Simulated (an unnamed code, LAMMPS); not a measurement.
# A frame of liquid CsBr from 1100 K, run at 600 K (78 atoms): a short ab initio trajectory

Wanted: a short trajectory of a frame of liquid CsBr from 1100 K, run at 600 K (78 atoms) with its pair distributions.

Method: Kohn-Sham DFT, PBE, PAW (set soft_2), plane waves, in the unnamed code.

**1. Starting point**

The cell holds 78 atoms: 39 Cs and 39 Br. Cell: a = 16.821 Å, b = 16.821 Å, c = 16.821 Å, α = 90.0°, β = 90.0°, γ = 90.0°. 78 atoms (39 Cs, 39 Br) placed at random at 3.18 g/cm³, melted at 1600 K for 10 ps at fixed volume with the Lennard-Jones and Coulomb ion parameters for SPC/E (Joung and Cheatham, J. Phys. Chem. B 112, 9020 (2008)), full charges. Snapshot at the end of a hold of 15 ps at 1100 K and zero pressure.

Limits known from the start: The starting topology of bonds comes from the classical model, and needn't be the one that DFT or experiment would give. The cell was made at 1100 K but the dynamics is set to 600 K: the trajectory isn't one at 1100 K. The ion parameters were fitted for water, not for melts, so the density of this cell may lie well off the real melt's. The Brillouin zone is sampled at Γ only, in a cell whose shortest periodic width is 17 Å. The levels lack spin–orbit coupling, which is large for the heavy elements here.

**2. Dynamics started at 600 K**

A Langevin thermostat couples each atom to a heat bath, at the price of damped dynamics. The time step is 2.0 fs.

Contents of input.yaml:

```yaml
crystal:
  lattice:
    - [16.82128, 0.0, 0.0]
    - [0.0, 16.82128, 0.0]
    - [0.0, 0.0, 16.82128]
  atoms:
    - { symbol: Cs, position: [0.45352, 0.6932, 0.12847] }
    - { symbol: Cs, position: [0.0876, 0.16608, 0.63699] }
    - { symbol: Cs, position: [0.43676, 0.48384, 0.2779] }
    - { symbol: Cs, position: [0.50671, 0.02348, 0.11187] }
    [... 68 atom lines left out ...]
    - { symbol: Br, position: [0.18455, 0.00248, 0.42673] }
    - { symbol: Br, position: [0.67591, 0.11165, 0.87483] }
    - { symbol: Br, position: [0.16948, 0.70425, 0.9904] }
    - { symbol: Br, position: [0.06682, 0.5057, 0.34093] }
    - { symbol: Br, position: [0.65293, 0.34461, 0.67029] }
    - { symbol: Br, position: [0.55418, 0.62411, 0.27504] }
kpoints:
  mp_grid: { grid: [1, 1, 1] }
hamiltonian:
  xc: pbe
scf:
  occupations: { method: gaussian, width: 0.05 }
output:
  forces: true
  stress: true
md:
  timestep: 2.0
  n_steps: 46
  ensemble: nvt_langevin
  temperature: 600
  initial_velocities: maxwell_boltzmann
  seed: 9426
```

Command:

```
dft run input.yaml --threads 4 --pin off --max-ram 8192MiB --backend cpu --events-out ev --progress --plain --runs-dir out
```

Run time: 42 min. Hardware: 4 threads of Intel Xeon Platinum 8488C (Sapphire Rapids), shared host; peak memory 5.6 GiB.

The program notes that the SCF threshold is loose for the stress and it switched symmetry off.

Rows from the run:

```tsv
time (fs)	T (K)	potential (meV/atom)
0.0	592	0.0
6.0	583	0.6
12.0	607	0.1
18.0	647	-1.9
24.0	669	-4.6
30.0	694	-8.1
36.0	701	-12.2
42.0	703	-16.4
50.0	716	-21.5
56.0	725	-25.2
62.0	750	-28.6
68.0	714	-31.5
74.0	742	-33.7
80.0	730	-35.0
86.0	719	-36.1
92.0	679	-37.0
```

Mean square displacement from the first frame to the last: Cs 0.063 Å², Br 0.15 Å².

The mean square displacement by time lag:

```tsv
time lag (fs)	Br (Å²)	Cs (Å²)
2.0	9.5e-5	4.6e-5
4.0	3.8e-4	1.8e-4
6.0	8.5e-4	4.1e-4
8.0	0.00150	7.2e-4
10.0	0.00234	0.00111
12.0	0.00336	0.00159
14.0	0.00455	0.00215
16.0	0.00593	0.00280
18.0	0.00747	0.00352
20.0	0.00918	0.00431
22.0	0.0111	0.00518
24.0	0.0131	0.00613
26.0	0.0153	0.00714
28.0	0.0177	0.00821
30.0	0.0202	0.00936
32.0	0.0228	0.0106
34.0	0.0256	0.0118
36.0	0.0285	0.0131
38.0	0.0316	0.0145
40.0	0.0347	0.0159
42.0	0.0380	0.0174
44.0	0.0415	0.0189
46.0	0.0450	0.0205
```

Over the second half of 92 fs the temperature averages 723 K with swings of 19 K r.m.s. From first frame to last Br has the largest mean square displacement, 0.15 Å² at the end; the farthest move is 0.68 Å. The mean temperature of 723 K lies well off the 600 K of the input, so the thermostat hasn't yet brought the run to equilibrium. The run spans 0.09 ps, too short for its means to be equilibrium values.

**3. Local order late in the run**

The g(r) is a mean over the second half; what follows it is taken at the last frame.

Density 2.90 g/cm³, 61.02 Å³ an atom.

Mean of 13 frames. Pair distribution functions g(r), in bins of 0.1 Å:

```tsv
r (Å)	total	Br-Br	Br-Cs	Cs-Cs
2.95	0.01	0.00	0.02	0.00
3.05	0.16	0.00	0.33	0.00
3.15	0.84	0.00	1.69	0.00
3.25	1.99	0.00	3.99	0.00
3.35	3.32	0.00	6.63	0.00
3.45	2.92	0.00	5.84	0.00
3.55	1.72	0.00	3.43	0.00
3.65	1.08	0.00	2.16	0.00
3.75	1.43	0.35	2.49	0.38
3.85	1.11	0.31	1.89	0.34
3.95	0.76	0.59	0.88	0.69
4.05	0.81	0.87	0.92	0.53
4.15	0.98	0.58	1.38	0.57
4.25	0.73	0.59	0.90	0.53
4.35	0.69	0.77	0.83	0.34
4.45	0.84	0.95	0.38	1.67
4.55	0.76	1.05	0.33	1.33
4.65	0.93	1.49	0.64	0.95
4.75	0.96	1.63	0.34	1.54
4.85	1.27	2.31	0.53	1.73
4.95	0.94	1.14	0.52	1.55
5.05	1.05	0.92	0.53	2.23
5.15	0.93	1.83	0.27	1.36
5.25	1.17	1.69	0.47	2.06
5.35	1.19	1.97	0.52	1.77
5.45	0.89	0.99	0.47	1.61
5.55	0.87	1.25	0.52	1.21
5.65	0.58	1.01	0.16	0.99
5.75	1.24	1.72	0.61	2.00
5.85	1.31	2.29	0.69	1.57
5.95	1.07	1.81	0.76	0.95
6.05	0.98	1.08	0.83	1.20
6.15	1.08	1.25	0.83	1.43
6.25	1.07	1.05	0.76	1.71
6.35	0.82	1.14	0.60	0.93
6.45	1.24	1.80	1.06	1.05
6.55	0.96	1.06	0.87	1.06
6.65	1.15	1.09	1.18	1.16
6.75	0.82	0.71	1.03	0.51
6.85	0.91	0.86	1.03	0.73
6.95	0.85	0.46	1.19	0.58
7.05	0.87	0.66	1.13	0.56
7.15	1.12	0.75	1.47	0.79
7.25	0.90	0.79	1.09	0.63
```

Bonds by pair of elements; cutoffs follow the first minimum of g(r), held within bounds set by covalent radii, and pairs that aren't listed don't count as bonded:

```tsv
pair A-B	cutoff (Å)	bonds	mean length (Å)	spread (Å)	shortest (Å)	B about A	A about B
Br-Cs	4.03	144	3.51	0.205	3.06	3.69	3.69
```

The cutoff for Br-Cs falls short of the minimum of g(r), so counts run low and odd coordinations can be artefacts.

How many atoms have how many bonded neighbours:

```tsv
element	mean	2	3	4	5	6
Br	3.69	2	15	15	7	0
Cs	3.69	3	10	23	2	1
```

Bond angles (no mean is given where the spread exceeds 20°):

```tsv
angle	count	mean (°)	spread (°)
Cs-Br-Cs	207	-	-
Br-Cs-Br	206	-	-
```

Bond length by coordination (bonds to H left out):

```tsv
element	coordination	atoms	mean bond length (Å)
Br	2	2	3.56
Br	3	15	3.52
Br	4	15	3.48
Br	5	7	3.55
Cs	2	3	3.50
Cs	3	10	3.47
Cs	4	23	3.51
Cs	5	2	3.55
Cs	6	1	3.67
```

For some of the pairs, g(r) has its first main peak near 3.4 Å (Br-Cs).

**4. Single point at the last frame**

The last frame is solved once more, with the analyses that the dynamics left out.

Contents of input.yaml:

```yaml
crystal:
  lattice:
    - [16.82128, 0.0, 0.0]
    - [0.0, 16.82128, 0.0]
    - [0.0, 0.0, 16.82128]
  atoms:
    - { symbol: Cs, position: [0.45238, 0.70825, 0.12426] }
    - { symbol: Cs, position: [0.08555, 0.16138, 0.61737] }
    - { symbol: Cs, position: [0.42642, 0.48577, 0.2917] }
    - { symbol: Cs, position: [0.51745, 0.03001, 0.11504] }
    [... 68 atom lines left out ...]
    - { symbol: Br, position: [0.18229, 0.00676, 0.44488] }
    - { symbol: Br, position: [0.67637, 0.08919, 0.86466] }
    - { symbol: Br, position: [0.1863, 0.69797, 0.98115] }
    - { symbol: Br, position: [0.09616, 0.49703, 0.35941] }
    - { symbol: Br, position: [0.65702, 0.34826, 0.66574] }
    - { symbol: Br, position: [0.57175, 0.62612, 0.27625] }
kpoints:
  mp_grid: { grid: [1, 1, 1] }
hamiltonian:
  xc: pbe
scf:
  occupations: { method: gaussian, width: 0.05 }
output:
  forces: true
  stress: true
  populations: true
  dos:
    method: { smearing: { sigma: 0.08 } }
    de: 0.1
    projected: { site_lists: { Br: [Br], Cs: [Cs] } }
  eigenvalues: true
  write_density: true
  write_potential: true
  volumetric_format: npy
```

Numbers of over 12 decimals in the logs are rounded to 6 here.

The program printed:

```text
Engine: dft, x86_64-unknown-linux-gnu
Pseudopotentials: kind: paw
Pseudopotential: Cs, paw, valence charge 9, recommended cutoff 420 eV (normal), Cs.paw
Pseudopotential: Br, paw, valence charge 7, recommended cutoff 420 eV (normal), Br.paw
Functional definition: PBE
  parameter kappa = 0.804
  parameter beta = 0.066725
  exchange = pbe_x(kappa = kappa, mu = beta*pi^2/3)
  correlation = pbe_c(beta = beta)
Crystal: 78 atoms, lattice volume = 4759.673 Å³
Basis set: ecut = 420 eV, 93165 PW (Γ), exchange–correlation on 240×240×240 points (8 copies of the dense FFT grid, shifted against one another)
Bands: 390, of which v1, the nominal top of the filled ones, is band 312 counted from 1 (311 counted from 0)
Symmetry: 1 space group operations
Space group: P1 (ITA 1), of the structure as read, at distance tolerance 1.7e-4 Å
k-points: 1
Non-local potential: Cs, projectors of the file, l = 0: 3, l = 1: 2, l = 2: 2, l = 3: 2
Non-local potential: Br, projectors of the file, l = 0: 2, l = 1: 2, l = 2: 2
PAW form: soft (Blöchl's): semilocal exchange-correlation on the pseudo side does not see the compensation charge
PAW one-centre angular grid: Cs, 194 points (default); XC on 64 Gauss nodes
PAW one-centre angular grid: Br, 110 points (default); XC on 64 Gauss nodes
Initial density: superposition of atomic densities (neutral atoms: chi_scale 0, normalization atom), corrected by the library's trained network
Initial wavefunctions: pseudopotential atomic-orbital guess
Functional: x = pbe(κ = 0.804, μ = 0.219515), c = pbe(β = 0.066725)
SCF iter   1: F=—  HF=-329829.175560 eV  |F-HF|=—  |Δ(HF+E_count)|=         —  Δρ=7.84e-4  dr2=1.38e-1  ethr=1.77e-3  ⟨swp⟩=9.0  Hψ=2039  notcnv=0  defer=40
preconditioner: auto → Resta (q_TF=auto, 1.945 Å⁻¹)  ε∞=2.5  [insulator: Δε(μ)=3.001 eV  Ē_g=10.281 eV  σ=0.050 eV  W_gap=1.00  n_scr=618 (ndim 8)  ℏωp=12.6 eV  f_vac=0.251  D(μ)=0.00/eV (n_scr^D=0)  ε∞_Penn≈2.5]
SCF iter   2: F=—  HF=-329829.121536 eV  |F-HF|=—  |Δ(HF+E_count)|=   5.40e-2  Δρ=3.61e-4  dr2=3.01e-2  ethr=2.22e-5  ⟨swp⟩=2.0  Hψ=729  notcnv=0  defer=71
```

Elapsed: 73 s, on 4 threads; peak memory 5 GiB.

The run was cut off at its time limit.

The session had allowed this step about 73 s.

Runs without a result: single point at the last frame (cut at the time limit).

**5. Outcome**

```
mean temperature, second half  : 722.7 K
temperature swing, second half : 19.08 K
mean pressure, second half     : 0.8786 GPa
wall time of the 2 DFT runs    : 43 min
```

In words: Over the second half of 92 fs the temperature averages 723 K with swings of 19 K r.m.s. The mean temperature of 723 K lies well off the 600 K of the input, so the thermostat hasn't yet brought the run to equilibrium. The run spans 0.09 ps, too short for its means to be equilibrium values.

What to keep in mind: The pressure of a single frame lacks the kinetic term.

[Logs are printed without paths, hosts, clocks, repeated set-up lines and the standing remarks that a program may print on its own settings, such as how far it seeks lower states.]

[Hosts, paths, dates, database ids (printed as entryN), source tags and the programs' standing remarks are cut or masked in the printed files.]
